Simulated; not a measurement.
# V_Br in Na3BrO (Pm-3m), charge +1, part 2 of 2

How does the lattice of Na3BrO (Pm-3m) respond to V_Br at charge +1, and which states lie at the filling edge? The model is a cell of 60 host atoms with 1 Br taken out.

Plane-wave PAW DFT, PBEsol and r2SCAN; relaxation and single points of a defect supercell at fixed charge in a uniform background.

So far: Starting point; Relaxing the atoms, PBEsol.

**3. Levels and charges at this geometry**

Level of this step: plane-wave PAW DFT, PBEsol; single point of a charged defect supercell on the structure relaxed with PBEsol.

The relaxed structure is kept and the sampling changed to a 2×2×2 shifted mesh. This run also reports how far each state near the gap is spread.

The sampling is now a 2×2×2 shifted mesh.

qp1.point/input.yaml reads:

```yaml
crystal:
  checkpoint: "../qp1.relax.run"
  host: checkpoint
total_charge: 1
basis:
  ecutwfc: 420
  xc_grid: 2
hamiltonian:
  xc: pbesol
kpoints:
  mp_grid: { grid: [2, 2, 2], shift: [0.5, 0.5, 0.5] }
scf:
  occupations: { method: fermi_dirac, width: 0.01 }
  max_iter: 80
output:
  forces: true
  eigenvalues: true
  charged_corrections:
    epsilon: 3.26
    static_epsilon: 9.4
    defect_position: [0.666667, 0.666667, 0.5]
  eigenstates: { localisation: true }
  populations: true
  band_densities: [{ bands: [v1, v1] }, { bands: [c1, c1] }]
  write_density: true
  write_potential: true
  volumetric_format: npy
  elf: true
checkpoint:
  read: "../qp1.relax.run"
  write: "../qp1.point.run"
  compress: false
  write_wavefunctions: false
  write_every: 100000
```

Run with:

```bash
$ dft run input.yaml --threads 4 --pin off --max-ram 7536MiB --backend cpu --events-out ev --progress --plain --runs-dir out
```

Numbers of over 12 decimals in the logs are rounded to 6 here.

Log:

```text
[...]
crystal.checkpoint: the structure is that of <dir>, a `relax` run, at its step 4: its result, under pbesol at a charge of 1 e; 59 atoms read, 0 with a starting moment; crystal.structure_sha256 for this input is
[...]
Crystal: 59 atoms, lattice volume = 1124.429 Å³
Basis set: ecut = 420 eV, 22007 PW (Γ), exchange–correlation on 144×180×128 points (8 copies of the dense FFT grid, shifted against one another)
Bands: 295, of which v1, the nominal top of the filled ones, is band 236 counted from 1 (235 counted from 0)
Symmetry: 1 space group operations
[...]
k-points: 4 of 8 (time reversal used)
[...]
SCF iter   6: F=-90016.515147 eV  HF=-90016.515147 eV  |F-HF|=1.69e-9  |Δ(HF+E_count)|=   7.91e-8  Δρ=1.99e-6  dr2=4.49e-8  ethr=2.12e-11  ⟨swp⟩=14.0  Hψ=8135  notcnv=0
SCF 1 converged in 6 iterations: F = -90016.515147 eV  dr2 = 4.49e-8
[...]
SCF converged after 6 iterations
Free energy (F): -90016.515147 eV
[...]
Internal energy: -90016.515147 eV  (E = F + TS)
E sigma→0 (E₀):  -90016.515147 eV
Fermi energy:    4.391903 eV
[...]
--- Forces (eV/Å), atoms counted from 1 ---
  atom   1  Na     0.00208325     0.00077426     0.00752301
  atom   2  Na    -0.00039509     0.00146953     0.00011988
  [... 21 atoms left out ...]
  atom  24  Na     0.00139387    -0.00419398    -0.00471452
  [... 7 atoms left out ...]
  atom  32  Na    -0.00046715     0.00155839    -0.00370295
  atom  33  Na    -0.00348615     0.00343665    -0.00424394
  [... 13 atoms left out ...]
  atom  47  Na     0.00094356    -0.00257437     0.00895417
  atom  48  Na     0.00111722     0.00358388     0.00381032
  [... 1 atom left out ...]
  atom  50  Na    -0.00263547    -0.00483274     0.00138384
  atom  51  Na     0.00163552    -0.00142791     0.00861916
  atom  52  Na     0.00339676     0.00371207     0.00157276
  atom  53  Na     0.00079071    -0.00827138     0.00051831
  atom  54  Na    -0.00281167     0.00262733     0.00032958
  [... 5 atoms left out ...]
  max |Σ_I F_I| component: 2.14e-4 eV/Å
--- Charged-cell corrections in eV (Makov–Payne, q = +1.000 e, ε = 3.260 of the electrons, 9.400 with the ions) ---
[...]
E_corr1          = +0.589695  (monopole, q²α_M/2εL)
  F Makov-Payne    = n/a  (the rows are of the electrons' constant alone; dft place-levels tells what screens the charge)
[...]
--- Band table (eV) ---
[...]
[... further k-points left out ...]
--- Löwdin populations: 59 sites ---
  site symbol       q [e]
     0     Na      8.3330
     1     Na      8.3340
  [... 21 atoms left out ...]
    23     Na      8.3283
  [... 7 atoms left out ...]
    31     Na      8.3292
    32     Na      8.3292
  [... 13 atoms left out ...]
    46     Na      8.3291
    47     Na      8.3292
  [... 1 atom left out ...]
    49     Na      8.3289
    50     Na      8.3289
    51     Na      8.3290
    52     Na      8.3290
    53     Na      8.3282
  [... 5 atoms left out ...]
  spilling = 0.004392 (of n_electrons = 472.000000)
--- Band densities, each state counted as filled ---
  window                                       electrons  max residual (eV)  cut levels
  bands: [v1, v1]                               2.000000             1.1e-9           0
  bands: [c1, c1]                               2.000000             6.8e-5           0
```

The job ended after 1.9 min (4 threads of Arm Neoverse V1, shared host; peak memory 5.2 GiB).

In the SCF lines HF is the Harris–Foulkes energy and dr2 the Hartree energy of the density residual, in eV; the loop may stop once dr2 is under the threshold and the program's other checks hold. Hψ counts applications of the Hamiltonian.

Under PBEsol at a 2×2×2 shifted mesh the largest force component on this structure is 0.02 eV/Å.

From eigenstates.tsv, first k-point; energies on the run's zero. The participation number counts the atoms that a state is spread over, of 59; bands count from 0.

| spin | band | energy (eV) | occupation | participation | largest share on | share |
| --- | --- | --- | --- | --- | --- | --- |
| both | 230 | 3.200 | 2.00 | 7.1 | O29 | 0.25 |
| both | 231 | 3.217 | 2.00 | 10.3 | O14 | 0.19 |
| both | 232 | 3.246 | 2.00 | 7.2 | O29 | 0.19 |
| both | 233 | 3.269 | 2.00 | 6.4 | O13 | 0.20 |
| both | 234 | 3.291 | 2.00 | 9.9 | O14 | 0.16 |
| both | 235 | 3.316 | 2.00 | 7.0 | O14 | 0.19 |
| both | 236 | 5.564 | 0.00 | 27.9 | Na50 | 0.05 |
| both | 237 | 6.338 | 0.00 | 52.1 | Na32 | 0.03 |
| both | 238 | 6.740 | 0.00 | 43.1 | Na51 | 0.05 |
| both | 239 | 7.050 | 0.00 | 39.4 | Na33 | 0.05 |
| both | 240 | 7.521 | 0.00 | 43.5 | Na48 | 0.04 |

Under PBEsol at the first k-point of a 2×2×2 shifted mesh, the highest filled state is spread over 7 of 59 atoms, and the lowest empty one, 2.25 eV above it, is spread over 28 of 59 atoms.

Valence electrons by atom (Löwdin), nearest atoms first, with the excess over far atoms of the same element, which can also hold differences between inequivalent host sites (the log counts sites from 0):

| atom | distance from the centre (Å) | electrons | excess |
| --- | --- | --- | --- |
| Na47 | 3.32 | 8.329 | -0.005 |
| Na50 | 3.32 | 8.329 | -0.005 |
| Na48 | 3.32 | 8.329 | -0.005 |
| Na51 | 3.32 | 8.329 | -0.005 |
| Na33 | 3.33 | 8.329 | -0.005 |
| Na53 | 3.33 | 8.329 | -0.005 |
| Na52 | 3.33 | 8.329 | -0.005 |
| Na54 | 3.33 | 8.328 | -0.006 |

Smooth density of the highest filled band in the bc plane at fractional x = 0.667, through the centre, with atoms of Na and Br and O within 0.45 Å of it.

Values in units of 1e-2 Å⁻³, 13 rows by 16 columns, each cell a mean:
```
0.0 0.0 0.1 0.1 0.0 0.0 0.0 0.0 0.0 0.0 0.0 0.0 0.0 0.0 0.0 0.0
0.0 0.0 0.1 0.1 0.0 0.0 0.1 0.1 0.0 0.0 0.0 0.0 0.0 0.0 0.1 0.0
0.0 0.0 0.0 0.0 0.0 0.0 0.9 0.5 0.0 0.0 0.0 0.0 0.0 0.1 1.1 0.3
0.0 0.0 0.0 0.0 0.0 0.1 1.4 0.5 0.0 0.0 0.0 0.0 0.0 0.1 1.4 0.5
0.0 0.0 0.1 0.0 0.0 0.0 0.2 0.1 0.0 0.0 0.0 0.0 0.0 0.0 0.2 0.1
0.0 0.0 0.2 0.1 0.0 0.0 0.0 0.0 0.0 0.0 0.0 0.0 0.0 0.0 0.0 0.0
0.0 0.0 0.0 0.0 0.0 0.0 0.0 0.0 0.0 0.0 0.0 0.0 0.0 0.0 0.0 0.0
0.0 0.0 0.2 0.1 0.0 0.0 0.0 0.0 0.0 0.0 0.0 0.0 0.0 0.0 0.0 0.0
0.0 0.0 0.0 0.0 0.0 0.0 0.4 0.2 0.0 0.0 0.0 0.0 0.0 0.0 0.4 0.2
0.0 0.0 0.0 0.0 0.0 0.1 1.6 0.6 0.0 0.0 0.0 0.0 0.0 0.1 1.7 0.5
0.0 0.0 0.0 0.0 0.0 0.0 0.6 0.4 0.0 0.0 0.0 0.0 0.0 0.1 0.7 0.2
0.0 0.0 0.1 0.1 0.0 0.0 0.0 0.0 0.0 0.0 0.0 0.0 0.0 0.0 0.0 0.0
0.0 0.0 0.0 0.0 0.0 0.0 0.0 0.0 0.0 0.0 0.0 0.0 0.0 0.0 0.0 0.0
```
Columns run along b (12.8 Å), rows up along c (9.1 Å). Atoms in or near the plane, at fractional coordinates: Na at (0.41, 0.00), Br at (0.17, 0.00), O at (0.42, 0.25), Na at (0.41, 0.50), Br at (0.17, 0.50), O at (0.42, 0.75), Na at (0.92, 0.00), Br at (0.67, 0.00), O at (0.91, 0.25), Na at (0.93, 0.50), O at (0.91, 0.75).

Smooth density of the lowest empty band in the bc plane at fractional x = 0.667, through the centre, with atoms of Na and Br and O within 0.45 Å of it.

Ten steps, logarithmic in the rise over the least value, from '0' (0.01 × 1e-2 Å⁻³) to '9' (7.31 × 1e-2 Å⁻³), each cell a mean:
```
110132232011102201110144443001101211
211013321011210001110135542011100011
221001100112222100111123321111101122
321100000122333210012233333221001333
322110001122346542023444444321034554
322111111122357885024555555431179764
221111111122235995135566666542179843
111100001111113652245666766653146521
111000000011100111456677777664311100
110001110011100013566777777765420000
110022221001101224567777777766531201
110122022001113424667777777776533411
110122122001112424567777777766533311
110012221001100024566777777766530000
111000000011100002456777777665410000
111100000111102431356677776654213311
221110001112224874145666666543168732
222111111122346995124556665541279853
322111011122357774023455554431157764
322100001122344320013334433321013444
221100000122232200112222222221001233
211012210012221101111124431111100112
110123331011111101110145542001100101
110132132011102310100143243001102310
```
Columns run along b (12.8 Å), rows up along c (9.1 Å). Atoms in or near the plane, at fractional coordinates: Na at (0.41, 0.00), Br at (0.17, 0.00), O at (0.42, 0.25), Na at (0.41, 0.50), Br at (0.17, 0.50), O at (0.42, 0.75), Na at (0.92, 0.00), Br at (0.67, 0.00), O at (0.91, 0.25), Na at (0.93, 0.50), O at (0.91, 0.75).

Electrostatic potential energy in the bc plane at fractional x = 0.667, through the centre, with atoms of Na and Br and O within 0.45 Å of it. With pseudopotentials it is smooth inside the atoms' cores, unlike the true potential.

Ten even steps from '0' (-66 eV) to '9' (9 eV), each cell a mean:
```
999830016999962158999830006999972148
999974358999987789999974358999987789
999998899999999999999998899999999999
999999999999999999999999999999999999
999999999999996579999999999999996579
999999999999973259999999999999973259
999999999999984359999999999999974369
999999999999998789999999999999997799
999999999999999999999999999999999999
999987679999998899999999999999999899
999851037999974479999999999999986458
999820005999840058999999999999972017
999830016999851168999999999999984127
999974358999987789999999999999998778
999998899999999999999999999999999999
999999999999999999999999999999999999
999999999999996579999999999999985579
999999999999973249999999999999973259
999999999999984359999999999999974369
999999999999998799999999999999998799
999999999999999999999999999999999999
999987679999998899999987679999998899
999851037999985478999851027999985468
999820005999860048999820005999961028
```
Columns run along b (12.8 Å; values clipped at the 3rd and 97th percentile), rows up along c (9.1 Å). Atoms in or near the plane, at fractional coordinates: Na at (0.41, 0.00), Br at (0.17, 0.00), O at (0.42, 0.25), Na at (0.41, 0.50), Br at (0.17, 0.50), O at (0.42, 0.75), Na at (0.92, 0.00), Br at (0.67, 0.00), O at (0.91, 0.25), Na at (0.93, 0.50), O at (0.91, 0.75).

**4. Single point, r2SCAN**

r2SCAN on the same structure is run to see how far the result rests on the functional, though not on the errors that semilocal functionals share; the sampling changes too, to one point at (¼, ¼, ¼), so differences hold both changes. This run also reports how far each state near the gap is spread.

The sampling is now one point at (¼, ¼, ¼).

qp1.r2scan/input.yaml, as its differences from qp1.point/input.yaml of step 3:

```diff
@@ -5,8 +5,8 @@
 basis:
-  ecutwfc: 420
+  ecutwfc: 500
   xc_grid: 2
 hamiltonian:
-  xc: pbesol
+  xc: r2scan
 kpoints:
-  mp_grid: { grid: [2, 2, 2], shift: [0.5, 0.5, 0.5] }
+  mp_grid: { grid: [1, 1, 1], shift: [0.25, 0.25, 0.25] }
 scf:
@@ -27,6 +27,4 @@
   volumetric_format: npy
-  elf: true
 checkpoint:
-  read: "../qp1.relax.run"
-  write: "../qp1.point.run"
+  write: "../qp1.r2scan.run"
   compress: false
```

Log:

```text
[...]
Crystal: 59 atoms, lattice volume = 1124.429 Å³
Basis set: ecut = 500 eV, 28611 PW (Γ), exchange–correlation on 150×192×144 points (8 copies of the dense FFT grid, shifted against one another)
Bands: 295, of which v1, the nominal top of the filled ones, is band 236 counted from 1 (235 counted from 0)
Symmetry: 1 space group operations
[...]
k-points: 1
[...]
SCF iter   1: F=—  HF=-91197.931065 eV  |F-HF|=—  |Δ(HF+E_count)|=         —  Δρ=1.41e-2  dr2=2.12e0  dr2_τ=6.94e-1  ethr=1.77e-3  ⟨swp⟩=7.0  Hψ=1178  notcnv=0  defer=2
[...]
SCF iter  11: F=-91197.808034 eV  HF=-91197.808034 eV  |F-HF|=5.82e-10  |Δ(HF+E_count)|=   3.90e-9  Δρ=8.10e-7  dr2=7.33e-9  dr2_τ=2.63e-10  ethr=2.12e-11  ⟨swp⟩=15.0  Hψ=2171  notcnv=0
SCF 1 converged in 11 iterations: F = -91197.808034 eV  dr2 = 7.33e-9
[...]
SCF converged after 11 iterations
[...]
atom  54  Na    -0.01178141     0.01220334     0.00564865
  [... 5 atoms left out ...]
  max |Σ_I F_I| component: 7.39e-2 eV/Å
[...]
E_corr1          = +0.589695  (monopole, q²α_M/2εL)
[...]
--- Band table (eV) ---
[...]
--- Löwdin populations: 59 sites ---
  site symbol       q [e]
     0     Na      8.3062
     1     Na      8.3071
  [... 21 atoms left out ...]
    23     Na      8.3029
  [... 7 atoms left out ...]
    31     Na      8.3038
    32     Na      8.3037
  [... 13 atoms left out ...]
    46     Na      8.3037
    47     Na      8.3038
  [... 1 atom left out ...]
    49     Na      8.3040
    50     Na      8.3033
    51     Na      8.3035
    52     Na      8.3035
    53     Na      8.3028
  [... 5 atoms left out ...]
  spilling = 0.004250 (of n_electrons = 472.000000)
--- Band densities, each state counted as filled ---
  window                                       electrons  max residual (eV)  cut levels
  bands: [v1, v1]                               2.000000             1.7e-9           0
  bands: [c1, c1]                               2.000000             4.3e-4           0
[key lines of the parts left out:]
Free energy (F): -91197.808034 eV
Fermi energy:    4.460959 eV
```

Run time: 48 s. Hardware: 4 threads; peak memory 2.5 GiB.

Under r2SCAN at one point at (¼, ¼, ¼) the largest force component on this structure is 0.02 eV/Å.

Under r2SCAN at one point at (¼, ¼, ¼), the highest filled state is spread over 7 of 59 atoms, and the lowest empty one, 2.51 eV above it, is spread over 22 of 59 atoms.

Smooth density of the highest filled band in the bc plane at fractional x = 0.667, through the centre, with atoms of Na and Br and O within 0.45 Å of it.

Ten steps, logarithmic in the rise over the least value, from '0' (-0.08 × 1e-2 Å⁻³) to '9' (2.31 × 1e-2 Å⁻³), each cell a mean:
```
333334333333333333333333333333333333
333345543333333333333333333333333333
333344443333333443333333333333333433
333333333333334554333333333333335554
333233333333346875433333333333346864
333233333333357975333333333333348964
333333333233468954333333333333468853
333333333333457743333333333333457643
333334433333344443333333333333344443
333344544333333333333333333333333333
333344544333333333333333333333333333
333331023333333333333333333333333333
333334333333333333333333333333333333
333345543333333333333333333333333333
333344443333333443333333333333333443
333333333333334554333333333333335554
333233333333346875333333333333346875
333233333333347974333333333333458974
333333333233458953333333333333469853
333333333333356643333333333333456643
333334433333344443333333333333344433
333344544333333333333333333333333333
333344544333333333333333333333333333
333330023333333333333333333333333333
```
Columns run along b (12.8 Å), rows up along c (9.1 Å). Atoms in or near the plane, at fractional coordinates: Na at (0.41, 0.00), Br at (0.17, 0.00), O at (0.42, 0.25), Na at (0.41, 0.50), Br at (0.17, 0.50), O at (0.42, 0.75), Na at (0.92, 0.00), Br at (0.67, 0.00), O at (0.91, 0.25), Na at (0.93, 0.50), O at (0.91, 0.75).

**5. Summary of results**

```json
{
  "charge": "+1",
  "total moment": "none, the run has no spin polarisation",
  "energy gained in the first finished relaxation of this state as set up": "0.73 eV, from the randomly displaced start",
  "largest displacement from the ideal sites (PBEsol)": "0.13 Å",
  "atoms nearest to the centre (PBEsol)": "Na 3.32, Na 3.32, Na 3.32, Na 3.32, Na 3.33, Na 3.33, Na 3.33, Na 3.33, Na 3.34, Na 3.34, Na 3.34, Na 3.35 Å",
  "correction by place-levels, image charge and alignment (PBEsol)": "-0.02 eV",
  "highest filled state at the first k-point (PBEsol, 2×2×2 shifted mesh)": "spread over 7 of 59 atoms",
  "lowest empty state at the first k-point (PBEsol, 2×2×2 shifted mesh)": "2.25 eV above it, spread over 28 of 59 atoms",
  "highest filled state at the first k-point (r2SCAN, one point at (¼, ¼, ¼))": "spread over 7 of 59 atoms",
  "lowest empty state at the first k-point (r2SCAN, one point at (¼, ¼, ¼))": "2.51 eV above it, spread over 22 of 59 atoms"
}
```

**Reading.** At charge +1 the cell relaxes by 0.73 eV from its start (a figure that depends in part on that start) in its first finished relaxation; after the last one (PBEsol) atoms stand up to 0.13 Å from the ideal sites; at the first k-point (PBEsol, 2×2×2 shifted mesh) the highest filled state is spread over 7 of 59 atoms and the lowest empty one lies 2.25 eV above it. place-levels (PBEsol) holds charge +1 at 0 μB, and puts (+1/0) at 1.68 eV above the valence top, with a gap of 1.94 eV. The energy fell by 0.734 eV from the randomly displaced start; against the sites as typed, Na36 ends farthest off, by 0.13 Å, once the mean shift is taken out. Against a neutral run at the same places, place-levels reads the difference in charge as narrow (1.57 Å where it is widest against the cell, wide from 1.57 Å); the carrier so read can be that of either run. Keep in mind (PBEsol results): PBEsol makes the gap too small and tends to spread out bound carriers.

[Logs are printed without paths, hosts, clocks, repeated set-up lines and the standing remarks that a program may print on its own settings, such as how far it seeks lower states.]

[Hosts, paths, dates, database ids (printed as entryN), source tags and the programs' standing remarks are cut or masked in the printed files.]

[A defect's name tells the site on which it was built; relaxed atoms can leave that site.]

[For some hosts the program warned that the k-mesh of the response run may be too coarse for force constants and the static dielectric constant; such warnings are not shown here.]
